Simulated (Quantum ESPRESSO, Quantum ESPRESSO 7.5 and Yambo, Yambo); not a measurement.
# PbI2 (P-3m1): G0W0 with Yambo, start to end

Aim: the G0W0 gap of PbI2 (P-3m1) on PBE, step by step.

Calculated with Quantum ESPRESSO 7.5 and Yambo 5.3.0; PBE and many-body steps on it, plane waves.

## (1) Starting point

It takes space group P-3m1 (No. 164, trigonal). The conventional cell has a = 4.555 Å, b = 4.555 Å, c = 6.977 Å, α = 90.00°, β = 90.00°, γ = 120.00°. Nearest to Pb lie 6 I at 3.21 Å. Nearest to I lie 3 Pb at 3.21 Å. Farther neighbours and most contacts between anions are not listed.

Structure file:

```cif
data_structure
_symmetry_space_group_name_H-M 'P 1'
_symmetry_Int_Tables_number 1
_cell_length_a 4.5550
_cell_length_b 4.5550
_cell_length_c 6.9770
_cell_angle_alpha 90.000
_cell_angle_beta 90.000
_cell_angle_gamma 120.000
_cell_volume 125.36
loop_
_atom_site_label
_atom_site_type_symbol
_atom_site_fract_x
_atom_site_fract_y
_atom_site_fract_z
_atom_site_occupancy
Pb1 Pb 0.00000 0.00000 0.00000 1
I2 I 0.33333 0.66667 0.26500 1
I3 I 0.66667 0.33333 0.73500 1
```

The cell and positions come from the Crystallography Open Database and are kept as given unless a step says otherwise. Spin-orbit coupling is left out unless a step names it.

## (2) Ground state

This step: Quantum ESPRESSO 7.5; DFT, PBE, plane waves, norm-conserving pseudopotentials.

The ground-state density comes first.

File pw.in:

```
&control
  calculation = 'scf'
  prefix = 'x'
  outdir = 'o'
  pseudo_dir = 'pseudo'
/
&system
  ibrav = 0
  nat = 3
  ntyp = 2
  ecutwfc = 76.0
  nbnd = 41
  force_symmorphic = .true.
/
&electrons
  conv_thr = 1e-10
  electron_maxstep = 80
  mixing_beta = 0.5
/
ATOMIC_SPECIES
  Pb 207.2 Pb.upf
  I 126.9 I.upf
CELL_PARAMETERS angstrom
  4.5550000000 0.0000000000 0.0000000000
  -2.2775000000 3.9447457142 0.0000000000
  0.0000000000 0.0000000000 6.9770000000
ATOMIC_POSITIONS crystal
  Pb 0.0000000000 0.0000000000 0.0000000000
  I 0.3333333333 0.6666666667 0.2650000000
  I 0.6666666667 0.3333333333 0.7350000000
K_POINTS automatic
  6 6 4 0 0 0
```

Command:

```bash
> OMP_NUM_THREADS=1 mpirun -n 4 pw.x -nk 4 -in pw.in > pw.out
```

The log of the run:

```text
Program PWSCF v.7.5 starts

     This program is part of the open-source Quantum ESPRESSO suite
     for quantum simulation of materials; please cite
         "P. Giannozzi et al., J. Phys.:Condens. Matter 21 395502 (2009);
         "P. Giannozzi et al., J. Phys.:Condens. Matter 29 465901 (2017);
         "P. Giannozzi et al., J. Chem. Phys. 152 154105 (2020);
     in publications or presentations arising from this work. More details at
     Message from routine setup:
     using ibrav=0 with symmetry is DISCOURAGED, use correct ibrav instead

     G-vector sticks info

     bravais-lattice index     =            0
     lattice parameter (alat)  =       8.6077  a.u.
     unit-cell volume          =     846.0046 (a.u.)^3
     number of atoms/cell      =            3
     number of atomic types    =            2
     number of electrons       =        72.00
     number of Kohn-Sham states=           41
     kinetic-energy cutoff     =      76.0000  Ry
     charge density cutoff     =     304.0000  Ry
     scf convergence threshold =      1.0E-10
     mixing beta               =       0.5000
     number of iterations used =            8  plain     mixing
     Exchange-correlation= PBE
                           (   1   4   3   4   0   0   0)

     celldm(1)=   8.607702  celldm(2)=   0.000000  celldm(3)=   0.000000
     celldm(4)=   0.000000  celldm(5)=   0.000000  celldm(6)=   0.000000

     crystal axes: (cart. coord. in units of alat)
               a(1) = (   1.000000   0.000000   0.000000 )
               a(2) = (  -0.500000   0.866025   0.000000 )
               a(3) = (   0.000000   0.000000   1.531723 )

     reciprocal axes: (cart. coord. in units 2 pi/alat)
               b(1) = (  1.000000  0.577350 -0.000000 )
               b(2) = (  0.000000  1.154701  0.000000 )
               b(3) = (  0.000000 -0.000000  0.652859 )
     Pseudo is Norm-conserving + core correction, Zval = 22.0
     Generated using ONCVPSP code by D. R. Hamann
     Using radial grid of 1692 points,  7 beta functions with:
     Pseudo is Norm-conserving + core correction, Zval = 25.0
     Generated using ONCVPSP code by D. R. Hamann
     Using radial grid of 1188 points,  8 beta functions with:
     Pb               22.00   207.20000     Pb( 1.00)
     I                25.00   126.90000     I ( 1.00)

     12 Sym. Ops., with inversion, found

   Cartesian axes

     site n.     atom                  positions (alat units)
         1        Pb     tau(   1) = (   0.0000000   0.0000000   0.0000000  )
         2        I      tau(   2) = (  -0.0000000   0.5773503   0.4059067  )
         3        I      tau(   3) = (   0.5000000   0.2886751   1.1258167  )

     number of k points=    24
                       cart. coord. in units 2pi/alat
        k(    1) = (   0.0000000   0.0000000   0.0000000), wk =   0.0138889
        k(    2) = (   0.0000000   0.0000000   0.1632148), wk =   0.0277778
        k(    3) = (   0.0000000   0.0000000  -0.3264297), wk =   0.0138889
        k(    4) = (   0.0000000   0.1924501   0.0000000), wk =   0.0833333
        k(    5) = (   0.0000000   0.1924501   0.1632148), wk =   0.0833333
        k(    6) = (   0.0000000   0.1924501  -0.3264297), wk =   0.0833333
        k(    7) = (   0.0000000   0.3849002   0.0000000), wk =   0.0833333
        k(    8) = (   0.0000000   0.3849002   0.1632148), wk =   0.0833333
        k(    9) = (   0.0000000   0.3849002  -0.3264297), wk =   0.0833333
        k(   10) = (   0.0000000  -0.5773503   0.0000000), wk =   0.0416667
     [... 12 further rows ...]
        k(   23) = (   0.0000000   0.3849002  -0.1632148), wk =   0.0833333
        k(   24) = (  -0.1666667   0.4811252  -0.1632148), wk =   0.1666667

     Dense  grid:    75703 G-vectors     FFT dimensions: (  48,  48,  75)

     Initial potential from superposition of free atoms

     starting charge      71.9977, renormalised to      72.0000
     Starting wfcs are   39 randomized atomic wfcs +    2 random wfcs

     per-process dynamical memory:    89.2 Mb

     Self-consistent Calculation

     iteration #  1     ecut=    76.00 Ry     beta= 0.50

     Threshold (ethr) on eigenvalues was too large:
     Diagonalizing with lowered threshold

     total energy              =   -1670.36624984 Ry
     estimated scf accuracy    <       0.05476175 Ry

     iteration #  2     ecut=    76.00 Ry     beta= 0.50

     total energy              =   -1670.37632818 Ry
     estimated scf accuracy    <       0.01730383 Ry

     iteration #  3     ecut=    76.00 Ry     beta= 0.50

     total energy              =   -1670.38030833 Ry
     estimated scf accuracy    <       0.00177203 Ry

     iteration #  4     ecut=    76.00 Ry     beta= 0.50

     total energy              =   -1670.38059802 Ry
     estimated scf accuracy    <       0.00011758 Ry

     iteration #  5     ecut=    76.00 Ry     beta= 0.50

     total energy              =   -1670.38061312 Ry
     estimated scf accuracy    <       0.00001085 Ry

     iteration #  6     ecut=    76.00 Ry     beta= 0.50

     total energy              =   -1670.38061520 Ry
     estimated scf accuracy    <       0.00000041 Ry

     iteration #  7     ecut=    76.00 Ry     beta= 0.50

     total energy              =   -1670.38061534 Ry
     estimated scf accuracy    <       0.00000009 Ry

     iteration #  8     ecut=    76.00 Ry     beta= 0.50

     total energy              =   -1670.38061537 Ry
     estimated scf accuracy    <          4.3E-09 Ry

     iteration #  9     ecut=    76.00 Ry     beta= 0.50

     total energy              =   -1670.38061537 Ry
     estimated scf accuracy    <          1.1E-09 Ry

     iteration # 10     ecut=    76.00 Ry     beta= 0.50

     End of self-consistent calculation

          k = 0.0000 0.0000 0.0000 (  9463 PWs)   bands (ev):

  -168.0786-168.0785-132.5121-114.9381-114.9380-114.9363-114.9363-114.9363
  -114.9363 -74.2017 -74.1993 -74.1993 -37.3416 -37.3416 -37.3338 -37.3299
   -37.3299 -37.3241 -37.3241 -37.3240 -37.3240 -37.3223  -9.6075  -9.6075
    -9.5930  -9.5852  -9.5852  -5.7207  -4.9765  -0.3858   5.3592   5.4891
     5.4891   5.5794   5.5794   5.8011   8.9823   9.8799   9.8799  12.9263
    14.0297

          k = 0.0000 0.0000 0.1632 (  9415 PWs)   bands (ev):

  -168.0785-168.0785-132.5121-114.9381-114.9379-114.9362-114.9362-114.9362
  -114.9362 -74.2017 -74.1993 -74.1993 -37.3345 -37.3345 -37.3238 -37.3225
   -37.3225 -37.3206 -37.3206 -37.3159 -37.3159 -37.3094  -9.6075  -9.6075
    -9.5930  -9.5852  -9.5852  -5.6532  -5.0747  -0.2900   4.8909   5.4000
     5.4000   5.6897   5.6897   6.2481   8.8619   9.7855   9.7855  13.0511
    13.8558

          k = 0.0000 0.0000-0.3264 (  9468 PWs)   bands (ev):

  -168.0786-168.0785-132.5121-114.9381-114.9380-114.9363-114.9363-114.9362
  -114.9362 -74.2017 -74.1993 -74.1993 -37.3373 -37.3373 -37.3341 -37.3328
   -37.3271 -37.3271 -37.3270 -37.3270 -37.3229 -37.3229  -9.6075  -9.6075
    -9.5930  -9.5852  -9.5852  -5.5537  -5.2046  -0.1917   4.6097   5.3544
     5.3544   5.7571   5.7571   6.5136   8.7378   9.6950   9.6950  12.9550
    13.8827

          k = 0.0000 0.1925 0.0000 (  9437 PWs)   bands (ev):

     [... further k-points ...]

     highest occupied, lowest unoccupied level (ev):     6.5136    8.7378

!    total energy              =   -1670.38061537 Ry
     estimated scf accuracy    <          7.2E-11 Ry

     The total energy is the sum of the following terms:
     one-electron contribution =   -1341.17836698 Ry
     hartree contribution      =     625.75253156 Ry
     xc contribution           =    -226.58692143 Ry
     ewald contribution        =    -728.36785852 Ry

     convergence has been achieved in  10 iterations

     XML data file, charge density, pseudopotentials, collected wavefunctions

=------------------------------------------------------------------------------=
   JOB DONE.
=------------------------------------------------------------------------------=
```

Run time: 35 s. Hardware: 4 MPI ranks of Arm Neoverse V2, shared host; peak memory 0.6 GiB; 2.3 min of CPU time.

This step gave:

- total energy: -22726.6861 eV
- gap: 2.224 eV
- k of the valence top: 0, 0, -0.5
- k of the conduction bottom: 0, 0, -0.5
- least direct gap: 2.224 eV

The gap is direct, at (0.000, 0.000, -0.500).

## (3) Bands along the symmetry lines

Levels along a band path, at the cheap level, show where the edges lie and whether the meshes to come will hold them.

File pw.in:

```
&control
  calculation = 'bands'
  prefix = 'x'
  outdir = 'o'
  pseudo_dir = 'pseudo'
/
&system
  ibrav = 0
  nat = 3
  ntyp = 2
  ecutwfc = 76.0
  nbnd = 42
  force_symmorphic = .true.
/
&electrons
  conv_thr = 1e-9
  electron_maxstep = 80
  diago_full_acc = .true.
  diago_thr_init = 5e-6
/
ATOMIC_SPECIES
  Pb 207.2 Pb.upf
  I 126.9 I.upf
CELL_PARAMETERS angstrom
  4.5550000000 0.0000000000 0.0000000000
  -2.2775000000 3.9447457142 0.0000000000
  0.0000000000 0.0000000000 6.9770000000
ATOMIC_POSITIONS crystal
  Pb 0.0000000000 0.0000000000 0.0000000000
  I 0.3333333333 0.6666666667 0.2650000000
  I 0.6666666667 0.3333333333 0.7350000000
K_POINTS crystal
  75
  0.00000000 0.00000000 0.00000000 1
  0.06250000 0.00000000 0.00000000 1
  0.12500000 0.00000000 0.00000000 1
  0.18750000 0.00000000 0.00000000 1
  0.25000000 0.00000000 0.00000000 1
  0.31250000 0.00000000 0.00000000 1
  0.37500000 0.00000000 0.00000000 1
  0.43750000 0.00000000 0.00000000 1
  0.50000000 0.00000000 0.00000000 1
  0.47916667 0.04166667 0.00000000 1
  0.45833333 0.08333333 0.00000000 1
  0.43750000 0.12500000 0.00000000 1
  0.41666666 0.16666666 0.00000000 1
  0.39583333 0.20833333 0.00000000 1
  0.37500000 0.25000000 0.00000000 1
  0.35416666 0.29166666 0.00000000 1
  0.33333333 0.33333333 0.00000000 1
  0.29166666 0.29166666 0.00000000 1
  0.25000000 0.25000000 0.00000000 1
  0.20833333 0.20833333 0.00000000 1
  0.16666666 0.16666666 0.00000000 1
  0.12500000 0.12500000 0.00000000 1
  0.08333333 0.08333333 0.00000000 1
  0.04166667 0.04166667 0.00000000 1
  0.00000000 0.00000000 0.00000000 1
  0.00000000 0.00000000 0.06250000 1
  0.00000000 0.00000000 0.12500000 1
  0.00000000 0.00000000 0.18750000 1
  0.00000000 0.00000000 0.25000000 1
  0.00000000 0.00000000 0.31250000 1
  0.00000000 0.00000000 0.37500000 1
  0.00000000 0.00000000 0.43750000 1
  0.00000000 0.00000000 0.50000000 1
  0.06250000 0.00000000 0.50000000 1
  0.12500000 0.00000000 0.50000000 1
  0.18750000 0.00000000 0.50000000 1
  0.25000000 0.00000000 0.50000000 1
  0.31250000 0.00000000 0.50000000 1
  0.37500000 0.00000000 0.50000000 1
  0.43750000 0.00000000 0.50000000 1
  0.50000000 0.00000000 0.50000000 1
  0.47916667 0.04166667 0.50000000 1
  0.45833333 0.08333333 0.50000000 1
  0.43750000 0.12500000 0.50000000 1
  0.41666666 0.16666666 0.50000000 1
  0.39583333 0.20833333 0.50000000 1
  0.37500000 0.25000000 0.50000000 1
  0.35416666 0.29166666 0.50000000 1
  0.33333333 0.33333333 0.50000000 1
  0.29166666 0.29166666 0.50000000 1
  0.25000000 0.25000000 0.50000000 1
  0.20833333 0.20833333 0.50000000 1
  0.16666666 0.16666666 0.50000000 1
  0.12500000 0.12500000 0.50000000 1
  0.08333333 0.08333333 0.50000000 1
  0.04166667 0.04166667 0.50000000 1
  0.00000000 0.00000000 0.50000000 1
  0.50000000 0.00000000 0.50000000 1
  0.50000000 0.00000000 0.43750000 1
  0.50000000 0.00000000 0.37500000 1
  0.50000000 0.00000000 0.31250000 1
  0.50000000 0.00000000 0.25000000 1
  0.50000000 0.00000000 0.18750000 1
  0.50000000 0.00000000 0.12500000 1
  0.50000000 0.00000000 0.06250000 1
  0.50000000 -0.00000000 0.00000000 1
  0.33333333 0.33333333 0.50000000 1
  0.33333333 0.33333333 0.43750000 1
  0.33333333 0.33333333 0.37500000 1
  0.33333333 0.33333333 0.31250000 1
  0.33333333 0.33333333 0.25000000 1
  0.33333333 0.33333333 0.18750000 1
  0.33333333 0.33333333 0.12500000 1
  0.33333333 0.33333333 0.06250000 1
  0.33333333 0.33333333 0.00000000 1
```

The log of the run:

```text
[banner, memory and clock lines left out]
Program PWSCF v.7.5 starts

     Atomic positions and unit cell read from directory:
     o/x.save/

     Message from routine setup:
     using ibrav=0 with symmetry is DISCOURAGED, use correct ibrav instead

     G-vector sticks info

     bravais-lattice index     =            0
     lattice parameter (alat)  =       8.6077  a.u.
     unit-cell volume          =     846.0046 (a.u.)^3
     number of atoms/cell      =            3
     number of atomic types    =            2
     number of electrons       =        72.00
     number of Kohn-Sham states=           42
     kinetic-energy cutoff     =      76.0000  Ry
     charge density cutoff     =     304.0000  Ry
     Exchange-correlation= PBE
                           (   1   4   3   4   0   0   0)

     celldm(1)=   8.607702  celldm(2)=   0.000000  celldm(3)=   0.000000
     celldm(4)=   0.000000  celldm(5)=   0.000000  celldm(6)=   0.000000

     crystal axes: (cart. coord. in units of alat)
               a(1) = (   1.000000   0.000000   0.000000 )
               a(2) = (  -0.500000   0.866025   0.000000 )
               a(3) = (   0.000000   0.000000   1.531723 )

     reciprocal axes: (cart. coord. in units 2 pi/alat)
               b(1) = (  1.000000  0.577350 -0.000000 )
               b(2) = (  0.000000  1.154701  0.000000 )
               b(3) = (  0.000000 -0.000000  0.652859 )
     Pseudo is Norm-conserving + core correction, Zval = 22.0
     Generated using ONCVPSP code by D. R. Hamann
     Using radial grid of 1692 points,  7 beta functions with:
     Pseudo is Norm-conserving + core correction, Zval = 25.0
     Generated using ONCVPSP code by D. R. Hamann
     Using radial grid of 1188 points,  8 beta functions with:
     Pb               22.00   207.20000     Pb( 1.00)
     I                25.00   126.90000     I ( 1.00)

     12 Sym. Ops., with inversion, found

   Cartesian axes

     site n.     atom                  positions (alat units)
         1        Pb     tau(   1) = (   0.0000000   0.0000000   0.0000000  )
         2        I      tau(   2) = (  -0.0000000   0.5773503   0.4059067  )
         3        I      tau(   3) = (   0.5000000   0.2886751   1.1258167  )

     number of k points=    75
                       cart. coord. in units 2pi/alat
        k(    1) = (   0.0000000   0.0000000   0.0000000), wk =   0.0266667
        k(    2) = (   0.0625000   0.0360844   0.0000000), wk =   0.0266667
        k(    3) = (   0.1250000   0.0721688   0.0000000), wk =   0.0266667
[...]
[... 63 further rows ...]
        k(   74) = (   0.3333333   0.5773503   0.0408037), wk =   0.0266667
        k(   75) = (   0.3333333   0.5773503   0.0000000), wk =   0.0266667

     Dense  grid:    75703 G-vectors     FFT dimensions: (  48,  48,  75)

     The potential is recalculated from file :
     o/x.save/charge-density

     Starting wfcs are   39 randomized atomic wfcs +    3 random wfcs

     Band Structure Calculation

     End of band structure calculation

          k = 0.0000 0.0000 0.0000 (  9463 PWs)   bands (ev):

  -168.0786-168.0785-132.5121-114.9381-114.9380-114.9363-114.9363-114.9362
  -114.9362 -74.2017 -74.1993 -74.1993 -37.3416 -37.3416 -37.3338 -37.3299
   -37.3299 -37.3241 -37.3241 -37.3240 -37.3240 -37.3223  -9.6075  -9.6075
    -9.5930  -9.5851  -9.5851  -5.7207  -4.9765  -0.3858   5.3592   5.4891
[...]
14.0297  14.3924

          k = 0.0625 0.0361 0.0000 (  9447 PWs)   bands (ev):

  -168.0785-168.0785-132.5121-114.9381-114.9380-114.9362-114.9362-114.9362
[...]
13.8231  13.9960

          k = 0.1250 0.0722 0.0000 (  9447 PWs)   bands (ev):

  -168.0785-168.0785-132.5121-114.9381-114.9379-114.9363-114.9363-114.9362
[...]
13.5986  13.8341

[...]
k = 0.3333 0.5774 0.0408 (  9498 PWs)   bands (ev):

  -168.0786-168.0786-132.5121-114.9380-114.9380-114.9363-114.9363-114.9363
[...]
13.7290  13.7290

          k = 0.3333 0.5774 0.0000 (  9492 PWs)   bands (ev):

  -168.0786-168.0786-132.5121-114.9380-114.9380-114.9363-114.9363-114.9363
[...]
-9.5819  -9.5819  -9.5796  -4.9003  -4.9003  -0.9865   3.9904   3.9904
     4.1929   4.8950   4.8950   5.8202  10.8289  10.8289  11.1086  12.9528
    13.7088  13.7088

     XML data file, pseudopotentials, collected wavefunctions
```

Wall time 24 s (4 MPI ranks); peak memory 0.43 GiB; 95 s of CPU time.

Numbers from this step:

| Item | Value |
| --- | --- |
| gap | 2.224 eV |
| k of the valence top | 0, 0, 0.5 |
| k of the conduction bottom | 0, 0, 0.5 |
| least direct gap | 2.224 eV |

The gap is 2.224 eV, as in the run before at this level.

Electronic bands along the path, in eV, zero at the top of the highest filled band:

```tsv
point	band 33	band 34	band 35	band 36	band 37	band 38	band 39	band 40
Γ	-1.02	-0.93	-0.93	-0.71	2.47	3.37	3.37	6.41
halfway	-1.71	-0.76	-0.73	-0.23	2.84	3.64	3.75	5.87
M	-2.09	-1.57	-0.78	-0.38	2.88	3.71	4.75	5.10
halfway	-2.30	-1.50	-1.30	-0.50	3.61	3.97	4.69	5.57
K	-2.32	-1.62	-1.62	-0.69	4.32	4.32	4.59	6.44
halfway	-1.38	-1.31	-0.73	-0.27	3.34	3.53	3.86	6.16
Γ	-1.02	-0.93	-0.93	-0.71	2.47	3.37	3.37	6.41
halfway	-1.11	-0.82	-0.82	-0.27	2.35	3.27	3.27	6.54
A	-1.16	-0.76	-0.76	0.00	2.22	3.18	3.18	6.44
halfway	-1.55	-1.35	-0.97	-0.44	3.16	3.78	4.02	6.09
L	-1.73	-1.34	-1.14	-0.66	3.25	3.76	4.16	5.83
halfway	-2.20	-0.93	-0.85	-0.39	3.38	3.69	3.98	6.37
H	-2.67	-0.77	-0.77	-0.09	3.38	3.38	4.18	7.08
halfway	-1.77	-1.18	-1.07	-0.21	3.18	3.89	4.06	6.18
A	-1.16	-0.76	-0.76	0.00	2.22	3.18	3.18	6.44
jump to L	-1.73	-1.34	-1.14	-0.66	3.25	3.76	4.16	5.83
halfway	-2.00	-1.13	-0.95	-0.74	3.11	3.93	4.18	5.45
M	-2.09	-1.57	-0.78	-0.38	2.88	3.71	4.75	5.10
jump to H	-2.67	-0.77	-0.77	-0.09	3.38	3.38	4.18	7.08
halfway	-2.52	-1.16	-1.16	-0.38	3.84	3.84	4.39	6.67
K	-2.32	-1.62	-1.62	-0.69	4.32	4.32	4.59	6.44
```

(Part 1 of 3 ends here.)

[Paths, hosts, dates, memory and timing lines, banners, echoed tables and standing remarks are left out of the program output.]

[Logs are printed without paths, hosts, clocks, repeated set-up lines and the standing remarks that a program may print on its own settings, such as how far it seeks lower states.]

[Runs of the session that timed out or met a known fault of the program may be left out.]

[Hosts, paths, dates, database ids (printed as entryN), source tags and the programs' standing remarks are cut or masked in the printed files.]
